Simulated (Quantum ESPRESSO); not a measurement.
**Optical response of BaF2 (Frankdicksonite)**

Wanted: where BaF2 (Frankdicksonite) starts to absorb, how strongly, and its refractive index.

Main program and level: Quantum ESPRESSO 7.5; DFT, PBE, plane waves with norm-conserving potentials (PseudoDojo), scalar-relativistic, independent-particle optical response without local fields and without the non-local commutator.

This is a report of a sequence of runs, with most program output left out.

## Step 1: Starting point

Symmetry: Fm-3m, No. 225, cubic system. The conventional cell has a = 6.200 Å, b = 6.200 Å, c = 6.200 Å, α = 90.00°, β = 90.00°, γ = 90.00°. Nearest to Ba lie 8 F at 2.68 Å. Nearest to F lie 4 Ba at 2.68 Å. Farther neighbours and most contacts between anions are not listed.

Coordinates:

```cif
data_structure
_symmetry_space_group_name_H-M 'Fm-3m'
_symmetry_Int_Tables_number 225
_cell_length_a 6.2001
_cell_length_b 6.2001
_cell_length_c 6.2001
_cell_angle_alpha 90.000
_cell_angle_beta 90.000
_cell_angle_gamma 90.000
_cell_volume 238.34
loop_
_atom_site_label
_atom_site_type_symbol
_atom_site_symmetry_multiplicity
_atom_site_Wyckoff_symbol
_atom_site_fract_x
_atom_site_fract_y
_atom_site_fract_z
_atom_site_occupancy
Ba1 Ba 4 a 0.00000 0.00000 0.00000 1
F1 F 8 c 0.25000 0.25000 0.75000 1
```

## Step 2: Ground state

The self-consistent density comes first; it also tells whether there is a gap, which decides the occupations and the need for a Drude term.

This step: DFT, PBE, plane waves with norm-conserving potentials (PseudoDojo), scalar-relativistic, ground state (Quantum ESPRESSO 7.5).

Input file scf.in:

```
&control
  calculation = 'scf'
  prefix = 'x'
  outdir = './tmp'
  pseudo_dir = './'
  verbosity = 'high'
/
&system
  ibrav = 0
  nat = 3
  ntyp = 2
  ecutwfc = 90
  occupations = 'smearing'
  smearing = 'fd'
  degauss = 0.003675
  nbnd = 16
/
&electrons
  conv_thr = 1e-09
  electron_maxstep = 100
/
ATOMIC_SPECIES
  Ba 1.0 Ba.upf
  F 1.0 F.upf
CELL_PARAMETERS angstrom
  0.000000000000 3.100050000000 3.100050000000
  3.100050000000 0.000000000000 3.100050000000
  3.100050000000 3.100050000000 0.000000000000
ATOMIC_POSITIONS crystal
  Ba 0.000000000000 0.000000000000 0.000000000000
  F 0.750000000000 0.750000000000 0.750000000000
  F 0.250000000000 0.250000000000 0.250000000000
K_POINTS automatic
  6 6 6 0 0 0
```

Command:

```console
$ mpirun -n 4 pw.x -nk 4 -in scf.in
```

Elapsed: 9.1 s, on 4 MPI ranks of Arm Neoverse V2, shared host; peak memory 0.1 GiB.

Numbers from this step:

| Item | Value |
| --- | --- |
| total energy | -155.3 Ry |
| gap on the k-mesh | 6.829 eV |
| direct gap on the mesh | 6.897 eV |

There is a gap, 6.83 eV on this mesh (points off the mesh can give less), so no carriers' term is needed.

## Step 3: Ground state with the final occupations

With the gap or the metal settled, the ground state is repeated with the fitting occupations, and the later steps take its density.

scf.in, as its differences from that of step 2:

```diff
@@ -12,6 +12,3 @@
   ecutwfc = 90
-  occupations = 'smearing'
-  smearing = 'fd'
-  degauss = 0.003675
-  nbnd = 16
+  occupations = 'fixed'
 /
```

Command:

```console
$ mpirun -n 4 pw.x -nk 4 -in scf.in
```

It took 7.8 s on 4 MPI ranks; peak memory 0.1 GiB; 31 s of CPU time.

## Step 4: Bands on the whole mesh, 9×9×9

At the fixed density, many empty bands are solved on the mesh of the response, since the spectrum sums over them.

This step: DFT, PBE, plane waves with norm-conserving potentials (PseudoDojo), scalar-relativistic, bands at fixed density (Quantum ESPRESSO 7.5).

nscf.in, as its differences from scf.in of step 3:

```diff
@@ -1,3 +1,3 @@
 &control
-  calculation = 'scf'
+  calculation = 'nscf'
   prefix = 'x'
@@ -5,3 +5,2 @@
   pseudo_dir = './'
-  verbosity = 'high'
 /
@@ -13,2 +12,5 @@
   occupations = 'fixed'
+  nbnd = 36
+  nosym = .true.
+  noinv = .true.
 /
@@ -17,2 +19,3 @@
   electron_maxstep = 100
+  diago_full_acc = .true.
 /
@@ -30,2 +33,2 @@
 K_POINTS automatic
-  6 6 6 0 0 0
+  9 9 9 0 0 0
```

Command:

```console
$ mpirun -n 4 pw.x -nk 4 -in nscf.in
```

Elapsed: 9.3 min, on 4 MPI ranks; peak memory 0.08 GiB.

## Step 5: Dielectric function

With the density converged, the vertical transitions are summed over the zone.

This step: DFT, PBE, plane waves with norm-conserving potentials (PseudoDojo), scalar-relativistic, independent-particle optical response without local fields and without the non-local commutator (Quantum ESPRESSO 7.5).

Input file epsilon.in:

```
&inputpp
  prefix = 'x'
  outdir = './tmp'
  calculation = 'eps'
/
&energy_grid
  smeartype = 'gauss'
  intersmear = 0.2
  wmin = 0.0
  wmax = 22
  nw = 500
/
```

Command:

```console
$ mpirun -n 4 epsilon.x -nk 4 -in epsilon.in
```

Elapsed: 2.5 s, on 4 MPI ranks; peak memory 0.06 GiB.

This step gave:

* electronic dielectric constant ε∞, mean over x, y and z (by symmetry where fewer were run): 2.615
* main peak of Im epsilon, first axis: 9.822 eV

The Im ε, any direction has structure finer than the step of the table below, so its rows give means over 0.5 eV, whole bins alone (the curve runs from 0 to 22 eV). Peaks (eV: height): 9.83: 6.55, 11.86: 2.90, 17.59: 4.70, 19.66: 3.57.

Values under the direct gap are tails of Lorentzian lines. The Im ε, any direction by photon energy; means over each step:

```csv
photon energy (eV),"Im ε, any direction"
0.5,0.00124
1.0,0.00251
1.5,0.00387
2.0,0.00535
2.5,0.00703
3.0,0.00898
3.5,0.0113
4.0,0.0143
4.5,0.0181
5.0,0.0233
5.5,0.0312
6.0,0.0448
6.5,0.0798
7.0,0.369
7.5,0.771
8.0,1.35
8.5,1.59
9.0,2.27
9.5,4.92
10.0,5.49
10.5,4.47
11.0,2.92
11.5,2.11
12.0,2.40
12.5,1.34
13.0,0.587
13.5,0.400
14.0,0.834
14.5,0.988
15.0,0.953
15.5,1.47
16.0,1.74
16.5,1.24
17.0,2.13
17.5,4.19
18.0,3.33
18.5,2.74
19.0,1.52
19.5,2.73
20.0,2.11
20.5,0.943
21.0,0.722
21.5,0.717
```

Table of Re ε, any direction by photon energy:

```csv
photon energy (eV),"Re ε, any direction"
0,2.62
1,2.63
2,2.67
3,2.74
4,2.85
5,3.03
6,3.35
7,4.12
8,4.31
9,4.97
10,0.972
11,-0.0119
12,-0.154
13,0.334
14,1.73
15,1.84
16,1.80
17,3.17
18,0.0963
19,-0.325
20,-1.33
21,-0.417
22,-0.118
```

Table of refractive index n and extinction k by photon energy:

```csv
photon energy (eV),n,k
0,1.62,0
1,1.62,7.7e-4
2,1.63,0.00164
3,1.65,0.00271
4,1.69,0.00421
5,1.74,0.00667
6,1.83,0.0121
7,2.03,0.0647
8,2.09,0.274
9,2.28,0.479
10,1.81,1.52
11,1.18,1.19
12,1.07,1.14
13,0.714,0.419
14,1.35,0.309
15,1.40,0.332
16,1.46,0.583
17,1.87,0.582
18,1.27,1.23
19,0.751,0.943
20,0.753,1.38
21,0.471,0.799
22,0.672,0.755
```

The loss function −Im 1/ε at q → 0, any direction has structure finer than the step of the table below, so its rows give means over 0.5 eV, whole bins alone (the curve runs from 0 to 22 eV). Peaks (eV: height): 11.42: 0.552, 12.92: 1.34, 19.09: 0.803, 21.34: 1.53.

Values under the direct gap are tails of Lorentzian lines. Loss function −Im 1/ε at q → 0, any direction against energy loss; means over each step:

```csv
energy loss (eV),"loss function −Im 1/ε at q → 0, any direction"
0.5,1.8e-4
1.0,3.6e-4
1.5,5.5e-4
2.0,7.5e-4
2.5,9.7e-4
3.0,0.00120
3.5,0.00146
4.0,0.00175
4.5,0.00210
5.0,0.00253
5.5,0.00310
6.0,0.00396
6.5,0.00594
7.0,0.0209
7.5,0.0393
8.0,0.0641
8.5,0.0713
9.0,0.0735
9.5,0.0896
10.0,0.171
10.5,0.223
11.0,0.345
11.5,0.447
12.0,0.417
12.5,0.764
13.0,1.11
13.5,0.282
14.0,0.231
14.5,0.300
15.0,0.220
15.5,0.212
16.0,0.292
16.5,0.248
17.0,0.151
17.5,0.189
18.0,0.302
18.5,0.351
19.0,0.628
19.5,0.343
20.0,0.335
20.5,0.574
21.0,1.06
21.5,1.37
```

The reflectivity at normal incidence, any direction by photon energy; read off at these points:

```csv
photon energy (eV),"reflectivity at normal incidence, any direction (%)"
0.00,5.56
0.50,5.57
1.00,5.61
1.50,5.68
2.00,5.78
2.50,5.91
3.00,6.08
3.50,6.29
4.00,6.56
4.50,6.89
5.00,7.32
5.50,7.87
6.00,8.61
6.50,9.73
7.00,11.6
7.50,12.8
8.00,13.2
8.50,13.4
9.00,17.0
9.50,24.9
9.92,29.8
10.00,29.0
10.50,28.9
11.00,23.4
11.50,13.6
12.00,23.3
12.50,19.8
13.00,8.26
13.50,0.960
14.00,3.87
14.50,4.23
15.00,4.57
15.50,7.46
16.00,8.66
16.50,5.88
17.00,12.8
17.50,22.8
17.72,27.0
18.00,23.8
18.50,31.1
18.61,34.1
19.00,24.0
19.50,17.9
20.00,39.5
20.24,46.9
20.50,43.3
21.00,32.8
21.50,19.4
22.00,20.1
```

Optical constants at common wavelengths, from n + ik = √ε:

```csv
wavelength (nm),n,k,R (%),1/α
1550,1.62,0.001,5.6,200 µm
800,1.63,0.001,5.7,52 µm
450,1.65,0.002,6.0,15 µm
405,1.66,0.003,6.1,12 µm
308,1.69,0.004,6.6,5.8 µm
248,1.74,0.007,7.3,3.0 µm
193,1.89,0.018,9.5,861 nm
```

Below the direct gap, k and the depth come from the tails of the Lorentzian lines, not from transitions.

## Step 6: Summary of results

```yaml
electronic_dielectric_constant_eps_infinity_mean_over_x_y_and_z_by_symmetry_where_fewer_were_run_independent_particles: 2.62
main_peak_of_im_epsilon_first_axis: 9.82 eV
```

At this level (PBE, independent particles) BaF2 has ε∞ = 2.62 and n = 1.62 at 1550 nm, and Im ε peaks at 9.8 eV. Distinct maxima of Im ε, read by a parabola through the highest points, lie at 9.82 eV (6.6), 10.35 eV (5.1), 17.60 eV (4.7) and 19.65 eV (3.6). Excitons and phonon-assisted transitions are missing, and so are local fields; PBE gaps are as a rule too small, which pulls the onset down and ε∞ up. Spin-orbit coupling is left out although heavy atoms are present. epsilon.x leaves out the commutator of the non-local potential, so its intensities are off, as a rule too high. The sum runs over mesh points, so small or evenly spaced maxima can still be ripples of the mesh.

[Machine, clock, banner and «Message from routine» lines are left out of the logs.]

[Logs are printed without paths, hosts, clocks, repeated set-up lines and the standing remarks that a program may print on its own settings, such as how far it seeks lower states.]

[Hosts, paths, dates, database ids (printed as entryN), source tags and the programs' standing remarks are cut or masked in the printed files.]
